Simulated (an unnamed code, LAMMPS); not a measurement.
## Amorphous Hg19Zn14Se13S20 (66 atoms): a reference run and its variants

Density of this cell: 6.57 g/cm³. The cell holds 66 atoms: 19 Hg, 14 Zn, 13 Se and 20 S. Its edges and angles: a = 11.733 Å, b = 11.733 Å, c = 11.733 Å, α = 90.0°, β = 90.0°, γ = 90.0°. 66 atoms (19 Hg, 14 Zn, 13 Se, 20 S) placed at random at 6.57 g/cm³, melted at 2500 K for 10 ps at fixed volume with the Stillinger-Weber II-VI potential (Zhou et al., Phys. Rev. B 88, 085309 (2013)). Quenched from 2500 K to 100 K at 25 K/ps and fixed volume, held 5 ps.

Geometry: as built.

Reference run: Kohn-Sham DFT, PBE, PAW (set soft_2, large core), plane waves (unnamed code), cutoff 420 eV, Γ point, gaussian smearing of 0.025 eV.

* r.m.s. force component: 0.3478 eV/Å
* pressure: 0.6831 GPa
* spacing of highest filled and lowest empty level: 0.078 eV
* SCF cycles: 14
* time: 78 s on 8 threads of Arm Neoverse N1, shared host

Variants, in no order:
A. k-mesh 2×2×2
B. functional revPBE
C. cutoff 600 eV
D. support functions medium
E. cutoff 300 eV

**Question.** Rank the variants by how far their forces lie from the reference's, least first.

C, D, E, B, A.

| variant | Δ force, r.m.s. (meV/Å) | share of r.m.s. force (%) |
| --- | --- | --- |
| C. cutoff 600 eV | 0.347 | 0.0997 |
| D. support functions medium | 0.773 | 0.222 |
| E. cutoff 300 eV | 9.77 | 2.81 |
| B. functional revPBE | 15.9 | 4.57 |
| A. k-mesh 2×2×2 | 102 | 29.3 |

[Hosts, paths, dates, database ids (printed as entryN), source tags and the programs' standing remarks are cut or masked in the printed files.]
